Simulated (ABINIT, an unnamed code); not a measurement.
# Dysprosium (P6_3/mmc): electron-phonon coupling, part 2 of 6

Aim: phonons of metallic Dysprosium (P6_3/mmc) and how strongly they couple to the electrons.

ABINIT 10.8.3; DFT PBEsol, scalar-relativistic, plane waves, PseudoDojo norm-conserving, 4f in core pseudopotentials (the lanthanide files made for PBE).

So far. Step 3 (Relaxation): The volume changes by -5.0 % in this run and stands -5.0 % from the first cell. Step 4 (Ground state): The cell stands at -1.7 GPa: the relaxation ran with a smoothed and higher cutoff, and the difference is a stress of the finite basis. The relaxed cell has a = 3.531, c = 5.546 Å (conventional setting).

### Step 5. Linear response at Γ

At q = 0 one unit cell holds all displacements. The response is solved for single atoms along the cell's directions, and symmetry skips those that follow from others. The crystal is treated as a metal, which screens a static field, so no field response is asked.

File dfpt_gamma.abi:

```

# common to the responses
getwfk_filepath "gso_WFK"
kptopt 2
nqpt 1
qpt 0.0 0.0 0.0
asr 0
chneut 0

# displacements
rfphon 1
rfatpol 1 2
rfdir 1 1 1
tolvrs 1.0d-10
prtwf 0
prtpot 1

# basis, mesh and filling
ecut 19.0
ixc -116133
ngkpt 9 9 6
nshiftk 1
shiftk 0.0 0.0 0.0
istwfk *1
occopt 7
tsmear 0.01
nband 18
nstep 100
diemac 1000000.0
prtebands 0
prtgsr 0

# cell and atoms
acell 6.673470139 6.673470139 10.47974551
rprim 
    1.0 0.0 0.0
    -0.5 0.8660254038 0.0
    0.0 0.0 1.0
ntypat 1
znucl 66
natom 2
typat 1 1
xred 
    1/3 2/3 0.25
    2/3 1/3 0.75
pp_dirpath "./pseudo"
pseudos "Dy.upf"
```

On the command line:

```bash
$ OMP_NUM_THREADS=1 mpirun -n 4 abinit dfpt_gamma.abi > dfpt_gamma.log
```

Numbers of over 12 decimals in the logs are rounded to 6 here.

dfpt_gamma.abo, the main output file:

```text
[banners, grids, parts of the stress and lines that vanish by symmetry left out]
- input  file    -> dfpt_gamma.abi
- output file    -> dfpt_gamma.abo
- root for input  files -> dfpt_gammai
- root for output files -> dfpt_gammao

 Symmetries : space group P6_3/m m c (#194); Bravais hP (primitive hexag.)
================================================================================
 Values of the parameters that define the memory need of the present run (RF).
     intxc =       0      iscf =       7    lmnmax =       7     lnmax =       7
     mgfft =      45  mpssoang =       4    mqgrid =    3001     natom =       2
  nloc_mem =       1    nspden =       1   nspinor =       1    nsppol =       1
      nsym =      24    n1xccc =    2501    ntypat =       1    occopt =       7
   xclevel =       2
-    mband =          18        mffmem =           1         mkmem =          61
-   mkqmem =          61        mk1mem =          61           mpw =        1640
      nfft =       40500          nkpt =         244
- my_mband =          18
================================================================================
================================================================================

--------------------------------------------------------------------------------
------------- Echo of variables that govern the present computation ------------
--------------------------------------------------------------------------------
-
- outvars: echo of selected default values
-   iomode0 =  0 , fftalg0 =312 , wfoptalg0 =  0
-
- outvars: echo of global parameters not present in the input file
-  max_nthreads =    1
-
 -outvars: echo values of preprocessed input variables
 [... echo left out ...]
================================================================================

 chkinp: Checking input parameters for consistency.

[...]
== DATASET  1 ==================================================================
-   mpi_nproc: 4, omp_nthreads: 1 (-1 if OMP is not activated)

--- !DatasetInfo
iteration_state: {dtset: 1, }
dimensions: {natom: 2, nkpt: 244, mband: 18, nsppol: 1, nspinor: 1, nspden: 1, mpw: 1640, }
cutoff_energies: {ecut:  19.0, pawecutdg:  -1.0, }
electrons: {nelect:   2.20000000E+01, charge:   0.00000000E+00, occopt:   7.00000000E+00, tsmear:   1.00000000E-02, }
meta: {optdriver: 1, rfphon: 1, }
...

 mkfilename: getwfk from: gso_WFK

 Real(R)+Recip(G) space primitive vectors, cartesian coordinates (Bohr,Bohr^-1):
 R(1)=  6.6734701  0.0000000  0.0000000  G(1)=  0.1498471  0.0865143  0.0000000
 R(2)= -3.3367351  5.7793947  0.0000000  G(2)=  0.0000000  0.1730285  0.0000000
 R(3)=  0.0000000  0.0000000 10.4797455  G(3)=  0.0000000  0.0000000  0.0954222
 Unit cell volume ucvol=  4.0418930E+02 bohr^3
 Angles (23,13,12)=  9.00000000E+01  9.00000000E+01  1.20000000E+02 degrees
 setup1 : take into account q-point for computing boxcut.

 getcut: wavevector=  0.0000  0.0000  0.0000  ngfft=  30  30  45
         ecut(hartree)=     19.000   => boxcut(ratio)=   2.13974

--- Pseudopotential description ------------------------------------------------
- pspini: atom type   1  psp file is ./pseudo/Dy.upf

   1.24310717E+03                                ecore*ucvol(ha*bohr**3)
--------------------------------------------------------------------------------

 ==>  initialize data related to q vector <==

 The list of irreducible perturbations for this q vector is:
    1)    idir= 1    ipert=   1
    2)    idir= 3    ipert=   1

[...]
The perturbation idir=   2  ipert=   1 is
 symmetric of a previously calculated perturbation.
 So, its SCF calculation is not needed.

 The perturbation idir=   1  ipert=   2 is
 symmetric of a previously calculated perturbation.
 So, its SCF calculation is not needed.

 The perturbation idir=   2  ipert=   2 is
 symmetric of a previously calculated perturbation.
 So, its SCF calculation is not needed.

 The perturbation idir=   3  ipert=   2 is
 symmetric of a previously calculated perturbation.
 So, its SCF calculation is not needed.

--------------------------------------------------------------------------------
 Perturbation wavevector (in red.coord.)   0.000000  0.000000  0.000000
 Perturbation : displacement of atom   1   along direction   1
 Found     2 symmetries that leave the perturbation invariant.

[...]
dfpt_looppert : total number of electrons, from k and k+q
  fully or partially occupied states are    2.200000E+01 and    2.200000E+01.
 Initialisation of the first-order wave-functions :
  ireadwf=   0

--- !BeginCycle
iteration_state: {dtset: 1, }
solver: {iscf: 7, nstep: 100, nline: 4, wfoptalg: 0, }
tolerances: {tolvrs: 1.00E-10, }
...

     iter   2DEtotal(Ha)        deltaE(Ha) residm    vres2
-ETOT  1  0.854698     -9.377E+02 9.042E-01 7.249E+01
 ETOT  2  0.538123     -3.166E-01 9.640E-02 6.505E+00
 ETOT  3  0.531660     -6.463E-03 2.352E-02 3.954E-02
 ETOT  4  0.531646     -1.430E-05 1.215E-02 3.428E-04
 ETOT  5  0.531645     -1.961E-07 3.957E-03 9.007E-06
[...]
At SCF step    9       vres2   =  4.08E-12 < tolvrs=  1.00E-10 =>converged.
[...]
Mean square residual over all n,k,spin=   10.971E-08; max=  28.747E-05

 Thirteen components of 2nd-order total energy (hartree) are
 1,2,3: 0th-order hamiltonian combined with 1st-order wavefunctions
     kin0=   6.37017004E+02 eigvalue=   1.20525981E+02  local=  -3.76471713E+02
 4,5,6: 1st-order hamiltonian combined with 1st and 0th-order wfs
 loc psp =  -1.31733293E+03  Hartree=   3.14817487E+02     xc=  -7.79115593E+01
 note that "loc psp" includes a xc core correction that could be resolved
 7,8,9: eventually, occupation + non-local contributions
    edocc=   1.36478645E+02     enl0=   1.83603353E+02   enl1=  -5.58785467E+02
 1-9 gives the relaxation energy (to be shifted if some occ is /=2.0)
   erelax=  -9.38059199E+02
 10,11,12 Non-relaxation  contributions : frozen-wavefunctions and Ewald
 fr.local=   6.31022455E+02 fr.nonlo=   2.79273305E+02  Ewald=   9.16637761E+00
 13,14 Frozen wf xc core corrections (1) and (2)
 frxc 1  =  -1.34222694E+02  frxc 2 =   1.53351400E+02
 Resulting in :
 2DEtotal=    0.5316453609E+00 Ha. Also 2DEtotal=    0.144668072612E+02 eV
    (2DErelax=   -9.3805919871E+02 Ha. 2DEnonrelax=    9.3859084407E+02 Ha)
    (  non-var. 2DEtotal :    5.3164531555E-01 Ha)

[...]
Perturbation wavevector (in red.coord.)   0.000000  0.000000  0.000000
 Perturbation : displacement of atom   1   along direction   3
 Found     6 symmetries that leave the perturbation invariant.

--------------------------------------------------------------------------------

--------------------------------------------------------------------------------

 dfpt_looppert : total number of electrons, from k and k+q
  fully or partially occupied states are    2.200000E+01 and    2.200000E+01.
 Initialisation of the first-order wave-functions :
  ireadwf=   0

--- !BeginCycle
iteration_state: {dtset: 1, }
solver: {iscf: 7, nstep: 100, nline: 4, wfoptalg: 0, }
tolerances: {tolvrs: 1.00E-10, }
...

     iter   2DEtotal(Ha)        deltaE(Ha) residm    vres2
-ETOT  1   23.354360162781     -2.610E+03 1.951E+00 7.059E+04
[...]
ETOT  9   3.976368     -2.556E-10 1.879E-07 1.208E-09
 ETOT 10   3.976368     -1.355E-10 2.747E-08 6.580E-12

 At SCF step   10       vres2   =  6.58E-12 < tolvrs=  1.00E-10 =>converged.
[...]
Mean square residual over all n,k,spin=   53.873E-12; max=  27.465E-09

 Thirteen components of 2nd-order total energy (hartree) are
 1,2,3: 0th-order hamiltonian combined with 1st-order wavefunctions
     kin0=   1.59031294E+03 eigvalue=   2.94147173E+02  local=  -9.37198174E+02
 4,5,6: 1st-order hamiltonian combined with 1st and 0th-order wfs
 loc psp =  -3.89712559E+03  Hartree=   1.10252907E+03     xc=  -1.96291439E+02
 note that "loc psp" includes a xc core correction that could be resolved
 7,8,9: eventually, occupation + non-local contributions
    edocc=   3.27994201E+02     enl0=   4.48159232E+02   enl1=  -1.36218042E+03
 1-9 gives the relaxation energy (to be shifted if some occ is /=2.0)
   erelax=  -2.62965300E+03
 10,11,12 Non-relaxation  contributions : frozen-wavefunctions and Ewald
 fr.local=   1.53582552E+03 fr.nonlo=   6.82572473E+02  Ewald=   3.67944847E+02
 13,14 Frozen wf xc core corrections (1) and (2)
 frxc 1  =  -3.31137869E+02  frxc 2 =   3.78424404E+02
 Resulting in :
 2DEtotal=    0.3976367964E+01 Ha. Also 2DEtotal=    0.108202484531E+03 eV
    (2DErelax=   -2.6296530029E+03 Ha. 2DEnonrelax=    2.6336293709E+03 Ha)
    (  non-var. 2DEtotal :    3.9763677850E+00 Ha)

[...]
---- first-order wavefunction calculations are completed ----

 ==> Compute Derivative Database <==

 [... matrices left out ...]
  Phonon wavevector (reduced coordinates) :  0.00000  0.00000  0.00000
 Phonon energies in Hartree :
  -4.328261E-06  5.089575E-06  5.089576E-06  2.838065E-04  2.838065E-04
   4.944444E-04
 Phonon frequencies in cm-1    :
- -9.499434E-01  1.117033E+00  1.117033E+00  6.228832E+01  6.228832E+01
-  1.085180E+02

== END DATASET(S) ==============================================================
================================================================================

 -outvars: echo values of variables after computation
            acell      6.6734701390E+00  6.6734701390E+00  1.0479745510E+01 Bohr
           etotal      3.9763679642E+00
            fcart      0.0000000000E+00  0.0000000000E+00  0.0000000000E+00
           strten      0.0000000000E+00  0.0000000000E+00  0.0000000000E+00
================================================================================
```

Numbers from this step:

```
largest acoustic frequency at the zone centre before the sum rule : 1.12 cm⁻¹
highest optical zone-centre mode (no LO-TO term)                  : 108.5 cm⁻¹
lowest optical zone-centre mode                                   : 62.29 cm⁻¹
```

The acoustic modes at Γ come out as far as 1.1 cm⁻¹ from zero, where they should vanish, a small numerical error.

### Step 6. Linear response on the mesh

Linear response treats each wavevector of the 3×3×2 mesh in the unit cell; the first-order potentials are kept for the electron-phonon matrix elements.

File dfpt_q.abi:

```
ndtset 5

# wavevectors
qpt1 0.3333333333 0.0 0.0
qpt2 0.3333333333 0.3333333333 0.0
qpt3 0.0 0.0 0.5
qpt4 0.3333333333 0.0 0.5
qpt5 0.3333333333 0.3333333333 0.5

# displacements
getwfk_filepath "gso_WFK"
getwfq_filepath "gso_WFK"
kptopt 3
nqpt 1
rfphon 1
rfatpol 1 2
rfdir 1 1 1
tolvrs 1.0d-10
prtwf 0
prtpot 1

# basis, mesh and filling
ecut 19.0
ixc -116133
ngkpt 9 9 6
nshiftk 1
shiftk 0.0 0.0 0.0
istwfk *1
occopt 7
tsmear 0.01
nband 18
nstep 100
diemac 1000000.0
prtebands 0
prtgsr 0

# cell and atoms
acell 6.673470139 6.673470139 10.47974551
rprim 
    1.0 0.0 0.0
    -0.5 0.8660254038 0.0
    0.0 0.0 1.0
ntypat 1
znucl 66
natom 2
typat 1 1
xred 
    1/3 2/3 0.25
    2/3 1/3 0.75
pp_dirpath "./pseudo"
pseudos "Dy.upf"
```

On the command line:

```bash
$ OMP_NUM_THREADS=1 mpirun -n 4 abinit dfpt_q.abi > dfpt_q.log
```

dfpt_q.abo, the main output file:

```text
[banners, grids, parts of the stress and lines that vanish by symmetry left out]
- input  file    -> dfpt_q.abi
- output file    -> dfpt_q.abo
- root for input  files -> dfpt_qi
[...]
DATASET    1 : space group P6_3/m m c (#194); Bravais hP (primitive hexag.)
[...]
nfft =       40500          nkpt =         486
[...]
DATASET    2 : space group P6_3/m m c (#194); Bravais hP (primitive hexag.)
[...]
nfft =       40500          nkpt =         486
[...]
DATASET    3 : space group P6_3/m m c (#194); Bravais hP (primitive hexag.)
[...]
nfft =       40500          nkpt =         486
[...]
DATASET    4 : space group P6_3/m m c (#194); Bravais hP (primitive hexag.)
[...]
nfft =       40500          nkpt =         486
[...]
DATASET    5 : space group P6_3/m m c (#194); Bravais hP (primitive hexag.)
[...]
nfft =       40500          nkpt =         486
[...]
== DATASET  1 ==================================================================
[...]
cutoff_energies: {ecut:  19.0, pawecutdg:  -1.0, }
[...]
Perturbation : displacement of atom   1   along direction   1
[...]
-ETOT  1   27.744503155225     -1.069E+03 1.277E+00 2.380E+05
 ETOT  2   45.508070267530      1.776E+01 1.732E+00 4.096E+05
 ETOT  3   2.131503     -4.338E+01 3.216E-01 8.546E+02
 ETOT  4   2.024330     -1.072E-01 2.938E-02 8.654E+00
 ETOT  5   2.021404     -2.925E-03 3.111E-02 3.432E-01
[...]
At SCF step   12       vres2   =  1.41E-11 < tolvrs=  1.00E-10 =>converged.
[...]
Perturbation : displacement of atom   1   along direction   2
[...]
-ETOT  1   1.714444     -9.562E+02 1.092E+00 6.042E+01
[...]
At SCF step   10       vres2   =  1.14E-11 < tolvrs=  1.00E-10 =>converged.
[...]
Perturbation : displacement of atom   1   along direction   3
[...]
-ETOT  1   9.063770     -2.487E+03 2.151E+00 1.019E+04
[...]
At SCF step   13       vres2   =  2.09E-13 < tolvrs=  1.00E-10 =>converged.
[...]
Phonon wavevector (reduced coordinates) :  0.33333  0.00000  0.00000
 Phonon energies in Hartree :
[...]
Phonon frequencies in cm-1    :
-  4.915479E+01  5.265626E+01  8.565373E+01  8.806642E+01  9.462254E+01
-  1.056208E+02
[...]
== DATASET  2 ==================================================================
[...]
cutoff_energies: {ecut:  19.0, pawecutdg:  -1.0, }
[...]
Perturbation : displacement of atom   1   along direction   1
[...]
-ETOT  1   6.955311     -1.055E+03 4.863E+00 1.520E+04
[...]
At SCF step   10       vres2   =  7.11E-11 < tolvrs=  1.00E-10 =>converged.
[...]
Perturbation : displacement of atom   1   along direction   3
[...]
-ETOT  1   5.698605     -2.432E+03 5.340E+00 1.468E+03
[...]
Phonon wavevector (reduced coordinates) :  0.33333  0.33333  0.00000
 Phonon energies in Hartree :
[...]
Phonon frequencies in cm-1    :
-  7.790266E+01  7.790266E+01  7.810426E+01  7.810426E+01  9.495846E+01
-  1.050266E+02
[...]
== DATASET  3 ==================================================================
[...]
cutoff_energies: {ecut:  19.0, pawecutdg:  -1.0, }
[...]
Perturbation : displacement of atom   1   along direction   1
[...]
-ETOT  1  0.916413     -9.375E+02 9.899E-01 8.738E+01
[...]
Perturbation : displacement of atom   1   along direction   3
[...]
-ETOT  1   291.88918466470     -2.756E+03 1.987E+00 4.015E+06
[...]
Phonon wavevector (reduced coordinates) :  0.00000  0.00000  0.50000
 Phonon energies in Hartree :
[...]
Phonon frequencies in cm-1    :
-  4.607344E+01  4.607344E+01  4.607344E+01  4.607344E+01  8.357850E+01
-  8.357850E+01
[...]
== DATASET  4 ==================================================================
[...]
cutoff_energies: {ecut:  19.0, pawecutdg:  -1.0, }
[...]
Perturbation : displacement of atom   1   along direction   1
[...]
-ETOT  1   18.122714360942     -1.056E+03 1.547E+00 9.022E+04
[...]
Perturbation : displacement of atom   1   along direction   2
[...]
-ETOT  1   1.630575     -9.560E+02 1.034E+00 5.634E+01
[...]
Perturbation : displacement of atom   1   along direction   3
[...]
-ETOT  1   50.985089134861     -2.519E+03 4.557E+00 2.591E+05
[...]
Phonon wavevector (reduced coordinates) :  0.33333  0.00000  0.50000
 Phonon energies in Hartree :
[...]
Phonon frequencies in cm-1    :
-  6.543913E+01  6.543949E+01  6.926715E+01  6.926715E+01  1.029965E+02
-  1.029967E+02
[...]
== DATASET  5 ==================================================================
[...]
cutoff_energies: {ecut:  19.0, pawecutdg:  -1.0, }
[...]
Perturbation : displacement of atom   1   along direction   1
[...]
-ETOT  1   4.956997     -1.052E+03 1.109E+00 7.045E+03
[...]
At SCF step   10       vres2   =  2.28E-11 < tolvrs=  1.00E-10 =>converged.
[...]
Perturbation : displacement of atom   1   along direction   3
[...]
-ETOT  1   10.607903028240     -2.450E+03 1.943E+00 1.430E+04
[...]
ETOT  9   4.504458     -1.110E-10 4.243E+00 1.991E-09
 ETOT 10   4.504458      7.731E-11 4.370E-01 2.579E-11
 At SCF step   10       vres2   =  2.58E-11 < tolvrs=  1.00E-10 =>converged.
[...]
Phonon wavevector (reduced coordinates) :  0.33333  0.33333  0.50000
 Phonon energies in Hartree :
[...]
Phonon frequencies in cm-1    :
-  4.449792E+01  4.449792E+01  9.876025E+01  9.876025E+01  1.042449E+02
-  1.042449E+02
[...]
strten3     0.0000000000E+00  0.0000000000E+00  0.0000000000E+00
           
================================================================================
```

Numbers from this step:

```yaml
lowest_mode_on_the_q_mesh_acoustic_ones_at_the_zone_centre_apart: 44.5 cm⁻¹
```

Frequencies (cm⁻¹) before the sum rule at the irreducible wavevectors but Γ, which is solved apart; negative means imaginary. Frequencies by wavevector:

| q (fractions) | star | mode 1 | mode 2 | mode 3 | mode 4 | mode 5 | mode 6 |
| --- | --- | --- | --- | --- | --- | --- | --- |
| 0.3333 0 0 | 6 | 49.15 | 52.66 | 85.65 | 88.07 | 94.62 | 105.6 |
| 0.3333 0.3333 0 | 2 | 77.9 | 77.9 | 78.1 | 78.1 | 94.96 | 105 |
| 0 0 0.5 | 1 | 46.07 | 46.07 | 46.07 | 46.07 | 83.58 | 83.58 |
| 0.3333 0 0.5 | 6 | 65.44 | 65.44 | 69.27 | 69.27 | 103 | 103 |
| 0.3333 0.3333 0.5 | 2 | 44.5 | 44.5 | 98.76 | 98.76 | 104.2 | 104.2 |

[end of part 2 of 6]

[Host names and launcher messages were left out of these logs when they were recorded.]

[Logs are printed without paths, hosts, clocks, repeated set-up lines and the standing remarks that a program may print on its own settings, such as how far it seeks lower states.]

[Hosts, paths, dates, database ids (printed as entryN), source tags and the programs' standing remarks are cut or masked in the printed files.]
